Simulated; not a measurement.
## HfO2 (Fm-3m) under uniaxial strain along [110]

Wanted: the shifts of the zone-centre modes of HfO2 (Fm-3m) with strain.

Main program and level: unnamed code; DFT PBEsol, scalar-relativistic, plane waves, PAW; PAW set soft_1.

Report form: the programs' logs are mostly left out.

## (1) Set-up

It takes space group Fm-3m (No. 225, cubic). Conventional cell: a = 5.115 Å, b = 5.115 Å, c = 5.115 Å, α = 90.00°, β = 90.00°, γ = 90.00°. Nearest to O lie 4 Hf at 2.21 Å. Nearest to Hf lie 8 O at 2.21 Å. Farther neighbours and most contacts between anions are not listed.

## (2) A rough relaxation first

The start is far from rest, so a relaxation with loose tolerances brings it close first.

input.yaml

```yaml
crystal:
  lattice:
    - [0.0, 2.5575, 2.5575]
    - [2.5575, 0.0, 2.5575]
    - [2.5575, 2.5575, 0.0]
  atoms:
    - { symbol: O, position: [0.25, 0.25, 0.25] }
    - { symbol: O, position: [0.75, 0.75, 0.75] }
    - { symbol: Hf, position: [0.0, 0.0, 0.0] }
kpoints:
  mp_grid: { grid: [6, 6, 6] }
hamiltonian:
  xc: pbesol
  pseudopotentials: { kind: paw, paw: { folder: soft_1 }, xc_functional: pbe }
scf:
  occupations: { method: gaussian, width: 0.1 }
output:
  forces: true
  stress: true
  eigenvalues: true
relax:
  adjacent_minimum: "off"
  f_tol: 0.05
  max_steps: 80
  cell: { stress_tol: 0.5 }
```

On the command line:

```
$ dft run input.yaml --threads 4 --pin off --max-ram 10240MiB --backend cpu --events-out ev --progress --plain --runs-dir out
```

Run time: 1.3 s. Hardware: 4 threads of Arm Neoverse V2, shared host; peak memory 0.31 GiB.

Relaxation path:

```csv
step,energy less that of the first step (eV),largest force component (eV/Å),pressure (GPa),volume (Å³)
1,0.0000,0.0000,-10.09,33.46
2,-0.0473,0.0000,2.67,31.81
3,-0.0485,0.0000,-0.17,32.14
4*,-0.0443,0.0000,-0.39,32.14
```

Relaxation steps marked * repeat the geometry before them on a plane-wave basis chosen anew for their cell, so energy and pressure can jump there.

Forces are held to the 48 operations that the run works with; a distortion that breaks them can't arise in this run.

```csv
"conventional cell, symmetrised",before,after,change
a (Å),5.115,5.047,-1.3 %
b (Å),5.115,5.047,-1.3 %
c (Å),5.115,5.047,-1.3 %
volume (Å³/atom),11.15,10.71,-3.9 %
```

Final coordinates:

```
O Hf
1.0
     0.00000    2.52352    2.52352
     2.52352    0.00000    2.52352
     2.52352    2.52352    0.00000
O Hf
2 1
Direct
  0.25000 0.25000 0.25000
  0.75000 0.75000 0.75000
  0.00000 0.00000 0.00000
```

A gap read on the k-mesh alone can miss the band edges.

Numbers from this step:

* pressure: -0.3897 GPa
* gap on the k-mesh: 3.684 eV
* volume per atom: 10.71 Å³

In this step the volume went from 11.15 to 10.71 Å³/atom.

## (3) Relaxation

The cell and atoms are relaxed, since residual forces and stress would shift the frequencies.

input.yaml, the sections that differ from step 2:

```yaml
crystal:
  lattice:
    - [0.0, 2.5235197264, 2.5235197264]
    - [2.5235197264, 0.0, 2.5235197264]
    - [2.5235197264, 2.5235197264, 0.0]
  atoms:
    - { symbol: O, position: [0.25, 0.25, 0.25] }
    - { symbol: O, position: [0.75, 0.75, 0.75] }
    - { symbol: Hf, position: [0.0, 0.0, 0.0] }
kpoints:
  mp_grid: { grid: [8, 8, 8] }
scf:
  occupations: { method: gaussian, width: 0.02 }
relax:
  adjacent_minimum: "off"
  f_tol: 0.005
  max_steps: 80
  cell: { stress_tol: 0.05 }
# hamiltonian, output: as in step 2
```

Wall time 1.6 s (4 threads); peak memory 0.32 GiB; 4.8 s of CPU time.

Little changed from the start: no atom moved by 0.005 Å and no cell edge by 0.1 %.

This step gave:

| Property | Result |
| --- | --- |
| pressure | -0.01139 GPa |
| gap on the k-mesh | 3.688 eV |
| volume per atom | 10.70 Å³ |

In this step the volume went from 10.71 to 10.70 Å³/atom.

## (4) Tight relaxation

Phonons need small forces and stress, so the relaxation is finished with tight tolerances on 8×8×8 k points.

input.yaml, the sections that differ from step 3:

```yaml
crystal:
  lattice:
    - [0.0, 2.5222959938, 2.5222959938]
    - [2.5222959938, 0.0, 2.5222959938]
    - [2.5222959938, 2.5222959938, 0.0]
  atoms:
    - { symbol: O, position: [0.25, 0.25, 0.25] }
    - { symbol: O, position: [0.75, 0.75, 0.75] }
    - { symbol: Hf, position: [0.0, 0.0, 0.0] }
scf:
  occupations: { method: fixed }
relax:
  adjacent_minimum: "off"
  f_tol: 0.001
  max_steps: 60
  cell: { stress_tol: 0.01 }
# kpoints, hamiltonian, output: as in step 3
```

The job ended after 1.2 s (4 threads; peak memory 0.32 GiB; 3.6 s of CPU time).

Little changed from the start: no atom moved by 0.005 Å and no cell edge by 0.1 %.

Numbers from this step:

* pressure: 0.001677 GPa

The forces vanish by symmetry and the pressure is 0.002 GPa, within the tolerances set. The cell now holds 10.70 Å³/atom.

## (5) Modes at rest

The modes at rest are the reference of the series, and the response to a field gives the dielectric tensor and the Born charges.

input.yaml, the sections that differ from step 4:

```yaml
crystal:
  lattice:
    - [0.0, 2.5222544525, 2.5222544525]
    - [2.5222544525, 0.0, 2.5222544525]
    - [2.5222544525, 2.5222544525, 0.0]
  atoms:
    - { symbol: O, position: [0.25, 0.25, 0.25] }
    - { symbol: O, position: [0.75, 0.75, 0.75] }
    - { symbol: Hf, position: [0.0, 0.0, 0.0] }
output:
  eigenvalues: true
phonons:
  method: dfpt
  dielectric: true
  rigid_motions: translations
# kpoints, hamiltonian, scf: as in step 4
# relax: removed
```

The job ended after 8.8 s (4 threads; peak memory 0.58 GiB).

Numbers from this step:

| Quantity | Value |
| --- | --- |
| sum-rule residual before enforcement | 1.48e-5 eV/Å² |
| miss of the charge sum rule | 9.08e-6 e |
| point group | m-3m |
| highest optical mode at the zone centre (no LO-TO term) | 580.2 cm⁻¹ |
| lowest optical zone-centre mode | 236.3 cm⁻¹ |
| mean high-frequency dielectric constant | 5.380 |
| largest Born charge (third of the trace) | 5.563 e |
| mean static dielectric constant | 36.70 |
| top of the zone-centre spectrum with the field | 617.2 cm⁻¹ |

Without the LO-TO term. Patterns of degenerate modes are one choice out of their space. The modes at Γ (shares of kinetic energy by element, %):

```csv
mode,frequency (cm⁻¹),symmetry,O %,Hf %
1,0.0,acoustic,15,85
2,0.0,acoustic,15,85
3,0.0,acoustic,15,85
4,236.3,T1u,85,15
5,236.3,T1u,85,15
6,236.3,T1u,85,15
7,580.2,T2g,100,0
8,580.2,T2g,100,0
9,580.2,T2g,100,0
```

Displacements in mode 4 (236.3 cm⁻¹), the largest set to 1:
```
O1   0.01 -0.01  1.00
O2   0.01 -0.01  1.00
Hf3  0.00  0.00 -0.18
```

Displacements in mode 7 (580.2 cm⁻¹), the largest set to 1:
```
O1   0.00  0.00 -1.00
O2   0.00  0.00  1.00
Hf3  0.00  0.00  0.00
```

Optical modes at the zone centre, without and with the macroscopic field of the longitudinal modes; each column is sorted by frequency, so a row need not hold one and the same mode. Modes with and without the field, by row:

```csv
rank among optical modes,no field (cm⁻¹),"q along (1, 0, 0) (cm⁻¹)"
1,236.3,236.3
2,236.3,236.3
3,236.3,580.2
4,580.2,580.2
5,580.2,580.2
6,580.2,617.2
```

Born charge (rows field, columns displacement) (e), principal values of the symmetric part by kind of site:

```csv
atom,atoms with these values,low,middle,high,mean
O1,2,-2.78,-2.78,-2.78,-2.78
Hf3,1,5.56,5.56,5.56,5.56
```

In full for O1:

```
-2.78  0.00  0.00
 0.00 -2.78  0.00
 0.00  0.00 -2.78
```

High-frequency dielectric tensor:

```
5.38 0.00 0.00
0.00 5.38 0.00
0.00 0.00 5.38
```

Static dielectric tensor (ions relaxed, fixed cell):

```
36.70  0.00  0.00
 0.00 36.70  0.00
 0.00  0.00 36.70
```

Transverse modes. Infrared lines, with heights relative to the strongest:

```csv
position (cm⁻¹),label,relative intensity
236,T1u,100
580,T2g,0.0
```

Before it was imposed, the acoustic sum rule was missed by 1.5e-5 eV/Å² and the charge sum rule by 9.1e-6 e. Small misses are needed for a sound result but don't prove that mesh and cutoff are converged. The lowest optical mode is real, 236 cm⁻¹.

## (6) A member of the series: uniaxial strain of +4 % along [110]

The cell takes a uniaxial strain of +4 % along [110]. The strained length and the angles are held, while the rest of the cell and the atoms relax.

input.yaml, the sections that differ from step 5:

```yaml
crystal:
  lattice:
    - [0.0737579873, 2.5493866433, 2.5181360097]
    - [2.5493866433, 0.0737579873, 2.5181360097]
    - [2.6231446305, 2.6231446305, -1.0e-10]
  atoms:
    - { symbol: O, position: [0.24642203, 0.24642203, 0.25357797] }
    - { symbol: O, position: [0.75357797, 0.75357797, 0.74642203] }
    - { symbol: Hf, position: [0.0, 0.0, 0.0] }
  conventional_axes: [[0, 0, 1], [1, -1, 0], [1, 1, -1]]
output:
  forces: true
  stress: true
  eigenvalues: true
relax:
  adjacent_minimum: "off"
  f_tol: 0.001
  max_steps: 60
  cell: { stress_tol: 0.01, fix: [a, angles] }
# kpoints, hamiltonian, scf: as in step 5
# phonons: removed
```

It took 6.5 s on 4 threads; peak memory 0.39 GiB.

Relaxation path:

```csv
step,energy less that of the first step (eV),largest force component (eV/Å),pressure (GPa),volume (Å³)
1,0.0000,0.0484,-4.48,32.71
2,-0.0020,0.0594,-2.87,32.49
3,-0.0024,0.0068,-2.87,32.50
4,-0.0023,0.0016,-2.99,32.51
5,-0.0023,0.0001,-2.95,32.51
6*,-0.0016,0.0001,-3.00,32.51
7,-0.0017,0.0002,-2.95,32.50
8*,-0.0016,0.0002,-2.95,32.50
```

Relaxation steps marked * repeat the geometry before them on a plane-wave basis chosen anew for their cell, so energy and pressure can jump there.

Forces are held to the 8 operations that the run works with; a distortion that breaks them can't arise in this run.

```csv
"conventional cell, symmetrised",before,after,change
a (Å),3.501,3.481,-0.6 %
b (Å),3.710,3.710,-0.0 %
c (Å),5.036,5.034,-0.0 %
volume (Å³/atom),10.90,10.83,-0.6 %
```

Final coordinates:

```xyz
3
Lattice="0.0810 2.5422 2.5172 2.5422 0.0810 2.5172 2.6231 2.6231 0.0000" Properties=species:S:1:pos:R:3 pbc="T T T"
O     1.3116    1.3116    1.2354
O     3.9347    3.9347    3.7989
Hf    0.0000    0.0000    0.0000
```

This step gave:

```
pressure          : -2.951 GPa
gap on the k-mesh : 3.591 eV
volume per atom   : 10.83 Å³
```

The largest force component left is 0.17 meV/Å.

## (7) Modes of this member: uniaxial strain of +4 % along [110]

The zone-centre modes follow for uniaxial strain of +4 % along [110].

input.yaml, the sections that differ from step 6:

```yaml
crystal:
  lattice:
    - [0.0809652629, 2.5421793677, 2.5171530486]
    - [2.5421793677, 0.0809652629, 2.5171530486]
    - [2.6231446305, 2.6231446305, -1.0e-10]
  atoms:
    - { symbol: O, position: [0.2453876439, 0.2453876439, 0.2546123561] }
    - { symbol: O, position: [0.7546123561, 0.7546123561, 0.7453876439] }
    - { symbol: Hf, position: [0.0, 0.0, 0.0] }
output:
  eigenvalues: true
phonons:
  method: dfpt
# kpoints, hamiltonian, scf: as in step 6
# relax: removed
```

Run time: 12 s. Hardware: 4 threads; peak memory 0.66 GiB; 45 s of CPU time.

This step gave:

```yaml
sum_rule_residual_before_enforcement: 1.53e-5 eV/Å²
point_group: mmm
highest_optical_mode_at_the_zone_centre_no_lo_to_term: 584.6 cm⁻¹
lowest_optical_zone_centre_mode: 176.5 cm⁻¹
```

Without the LO-TO term. Patterns of degenerate modes are one choice out of their space. Modes at Γ, with each element's share of the kinetic energy:

```csv
mode,frequency (cm⁻¹),symmetry,O %,Hf %
1,0.0,acoustic,15,85
2,0.0,acoustic,15,85
3,0.0,acoustic,15,85
4,176.5,B2u,85,15
5,230.6,B1u,85,15
6,258.0,B3u,85,15
7,553.1,B3g,100,0
8,571.1,B2g,100,0
9,584.6,Ag,100,0
```

Displacements in mode 4 (176.5 cm⁻¹), the largest set to 1:
```
O1   1.00  1.00  0.00
O2   1.00  1.00  0.00
Hf3 -0.18 -0.18  0.00
```

Displacements in mode 8 (571.1 cm⁻¹), the largest set to 1:
```
O1   1.00 -1.00  0.00
O2  -1.00  1.00  0.00
Hf3  0.00  0.00  0.00
```

Without the LO-TO term the lowest optical mode is real, 177 cm⁻¹, and the highest lies at 584.6 cm⁻¹.

## (8) Relaxation of a member: uniaxial strain of -4 % along [110]

The cell takes a uniaxial strain of -4 % along [110]. The strained length and the angles are held, while the rest of the cell and the atoms relax.

input.yaml, the sections that differ from step 7:

```yaml
crystal:
  lattice:
    - [-0.0753589257, 2.4967232001, 2.5284976517]
    - [2.4967232001, -0.0753589257, 2.5284976517]
    - [2.4213642744, 2.4213642744, 0.0]
  atoms:
    - { symbol: O, position: [0.2541028976, 0.2541028976, 0.2458971024] }
    - { symbol: O, position: [0.7458971024, 0.7458971024, 0.7541028976] }
    - { symbol: Hf, position: [0.0, 0.0, 0.0] }
  conventional_axes: [[0, 0, 1], [1, -1, 0], [1, 1, -1]]
output:
  forces: true
  stress: true
  eigenvalues: true
relax:
  adjacent_minimum: "off"
  f_tol: 0.001
  max_steps: 60
  cell: { stress_tol: 0.01, fix: [a, angles] }
# kpoints, hamiltonian, scf: as in step 7
# phonons: removed
```

Run time: 5.8 s. Hardware: 4 threads; peak memory 0.38 GiB.

Relaxation path:

```csv
step,energy less that of the first step (eV),largest force component (eV/Å),pressure (GPa),volume (Å³)
1,0.0000,0.1101,5.49,31.49
2,-0.0011,0.0615,3.25,31.73
3,-0.0015,0.0050,3.15,31.74
4,-0.0016,0.0003,3.30,31.73
5*,-0.0025,0.0006,3.36,31.73
6,-0.0024,0.0003,3.29,31.73
7*,-0.0025,0.0003,3.29,31.73
```

Relaxation steps marked * repeat the geometry before them on a plane-wave basis chosen anew for their cell, so energy and pressure can jump there.

The run keeps the 8 symmetry operations that it works with, so distortions that break them were not tested.

```csv
"conventional cell, symmetrised",before,after,change
a (Å),3.424,3.424,+0.0 %
b (Å),3.637,3.661,+0.7 %
c (Å),5.057,5.062,+0.1 %
volume (Å³/atom),10.50,10.58,+0.8 %
```

The relaxed structure:

```cif
data_structure
_symmetry_space_group_name_H-M 'P 1'
_symmetry_Int_Tables_number 1
_cell_length_a 3.5623
_cell_length_b 3.5623
_cell_length_c 3.4243
_cell_angle_alpha 61.273
_cell_angle_beta 61.273
_cell_angle_gamma 61.850
_cell_volume 31.73
loop_
_atom_site_label
_atom_site_type_symbol
_atom_site_fract_x
_atom_site_fract_y
_atom_site_fract_z
_atom_site_occupancy
O1 O 0.25553 0.25553 0.24447 1
O2 O 0.74447 0.74447 0.75553 1
Hf3 Hf 0.00000 0.00000 0.00000 1
```

Numbers from this step:

```yaml
pressure: 3.289 GPa
gap_on_the_k_mesh: 3.684 eV
volume_per_atom: 10.58 Å³
```

The largest force component left is 0.34 meV/Å.

## (9) Zone-centre modes of the member: uniaxial strain of -4 % along [110]

The zone-centre modes follow for uniaxial strain of -4 % along [110].

input.yaml, the sections that differ from step 8:

```yaml
crystal:
  lattice:
    - [-0.0838130959, 2.5051773703, 2.5311446937]
    - [2.5051773703, -0.0838130959, 2.5311446937]
    - [2.4213642744, 2.4213642744, 0.0]
  atoms:
    - { symbol: O, position: [0.2555296628, 0.2555296628, 0.2444703372] }
    - { symbol: O, position: [0.7444703372, 0.7444703372, 0.7555296628] }
    - { symbol: Hf, position: [0.0, 0.0, 0.0] }
output:
  eigenvalues: true
phonons:
  method: dfpt
# kpoints, hamiltonian, scf: as in step 8
# relax: removed
```

Elapsed: 12 s, on 4 threads; peak memory 0.64 GiB.

Numbers from this step:

* sum-rule residual before enforcement: 2.66e-5 eV/Å²
* highest optical mode at the zone centre (no LO-TO term): 599.5 cm⁻¹
* lowest optical zone-centre mode: 207.8 cm⁻¹

Without the LO-TO term. Patterns of degenerate modes are one choice out of their space. The modes at Γ (shares of kinetic energy by element, %):

```csv
mode,frequency (cm⁻¹),symmetry,O %,Hf %
1,0.0,acoustic,15,85
2,0.0,acoustic,15,85
3,0.0,acoustic,15,85
4,207.8,B2u,85,15
5,252.2,B1u,85,15
6,279.4,B3u,85,15
7,583.3,Ag,100,0
8,587.9,B3g,100,0
9,599.5,B2g,100,0
```

Without the LO-TO term the lowest optical mode is real, 208 cm⁻¹, and the highest lies at 599.5 cm⁻¹.

Between step 5 and this run (strain -4 %) the value for the highest optical mode at the zone centre (no LO-TO term) moves from 580 cm⁻¹ to 600 cm⁻¹ (+3 %).

## (10) The series together

The members are set side by side, also those not shown above.

Stress is positive in compression; energies are extrapolated to zero smearing, and E0 is that at rest; the edges not held and the atoms are relaxed in each cell. State of the crystal along the series:

```csv
strain (%),stress along the axis (GPa),free strain along [-110] (%),free strain along [001] (%),E - E0 (meV/atom),gap on mesh (eV)
-4,9.875,2.646,0.3525,13.09,3.684
-3,7.238,1.976,0.2475,7.232,3.685
-2,4.732,1.31,0.1545,3.152,3.685
-1,2.328,0.6488,0.07223,0.7832,3.686
0,0.001677,0,0,0,3.688
1,-2.269,-0.6353,-0.06262,0.7385,3.663
2,-4.498,-1.251,-0.1167,3.001,3.639
3,-6.687,-1.849,-0.1633,6.661,3.614
4,-8.855,-2.42,-0.2023,11.73,3.591
```

Without the LO-TO term; optical modes are counted from below at rest and tracked from member to member by their patterns, and modes that stay within 0.3 cm⁻¹ of each other stand once; labels, where given, are those at rest, then, where named, those of the strained cell; the edges not held and the atoms are relaxed in each cell. Optical modes along the series:

```csv
strain (%),optical mode 1 T1u single part (cm⁻¹),optical mode 2 T1u single part (cm⁻¹),optical mode 3 T1u single part (cm⁻¹),optical mode 4 T2g single part (cm⁻¹),optical mode 5 T2g single part (cm⁻¹),optical mode 6 T2g to Ag single part (cm⁻¹)
-4,279.4,252.2,207.8,599.5,587.9,583.3
-3,269.6,247.3,215.9,595.3,586.2,581.8
-2,259.3,242.9,223.2,590.7,584.4,580.8
-1,248.2,239.3,230,585.7,582.4,580.2
0,236.3,236.3,236.3,580.2,580.2,580.2
1,223.4,234,242.2,574.3,578.1,580.8
2,209.3,232.3,247.7,567.8,575.8,581.7
3,193.8,231.2,253.1,560.7,573.5,583
4,176.5,230.6,258,553.1,571.1,584.6
```

Value and slope at zero strain of a cubic (a lower polynomial where under five rows exist) through the rows within 2 % of rest. Slopes at rest:

```csv
mode,frequency (cm⁻¹),shift per percent of strain (cm⁻¹),shift per GPa of compressive stress (cm⁻¹)
optical mode 1 T1u single part,236.3,-12.36,5.38
optical mode 2 T1u single part,236.3,-2.63,1.15
optical mode 3 T1u single part,236.3,6.09,-2.65
optical mode 4 T2g single part,580.3,-5.71,2.49
optical mode 5 T2g single part,580.3,-2.16,0.94
optical mode 6 T2g to Ag single part,580.3,0.26,-0.12
```

## (11) Outcome

```yaml
members: 9
highest_optical_mode_at_the_zone_centre_no_lo_to_term_at_rest: 580.2 cm⁻¹
young_s_modulus_along_110: 230 GPa
optical_mode_3_t1u_single_part_shift_per_percent: 6.09 cm⁻¹
optical_mode_4_t2g_single_part_shift_per_percent: -5.71 cm⁻¹
optical_mode_5_t2g_single_part_shift_per_percent: -2.16 cm⁻¹
optical_mode_6_t2g_to_ag_single_part_shift_per_percent: 0.26 cm⁻¹
```

**Reading.** The stress changes by 2.30 GPa for each percent, a Young’s modulus of 230 GPa along [110]. For each percent the free edges respond with -0.64 % along [-110] and -0.07 % along [001]. The strain lowers the symmetry: the level at 580.2 cm⁻¹ splits, into 599.5, 587.9 and 583.3 cm⁻¹ at -4 %. Within 2 % of rest optical mode 2 T1u single part and optical mode 6 T2g to Ag single part bend away from a straight line, so a single slope holds only near rest. The fastest shift in the table of slopes is -12.4 cm⁻¹ for each percent (optical mode 1 T1u single part), or 5.4 cm⁻¹ for each GPa of compressive stress. For small strain, the measured shift of a line that Raman or infrared light can see, divided by its slope, estimates the stress, if the state of stress is of this kind. For infrared-active modes these slopes hold for the transverse lines; longitudinal ones carry the field and shift otherwise. These are harmonic frequencies at zero temperature: anharmonic shifts, linewidths and thermal expansion are left out. Spin-orbit coupling is left out, which can matter for the heavy elements here. The PAW files were made for PBE; the program adapts parts of them to the functional of the run, but their partial waves stay those of PBE, an approximation that was not tested in this session. Only the zone centre was solved, so an instability at another wavevector cannot show here. The cubic phase of this oxide is a high-temperature one, known to be unstable at zero temperature to an oxygen mode at X.

[Logs are printed without paths, hosts, clocks, repeated set-up lines and the standing remarks that a program may print on its own settings, such as how far it seeks lower states.]

[Hosts, paths, dates, database ids (printed as entryN), source tags and the programs' standing remarks are cut or masked in the printed files.]
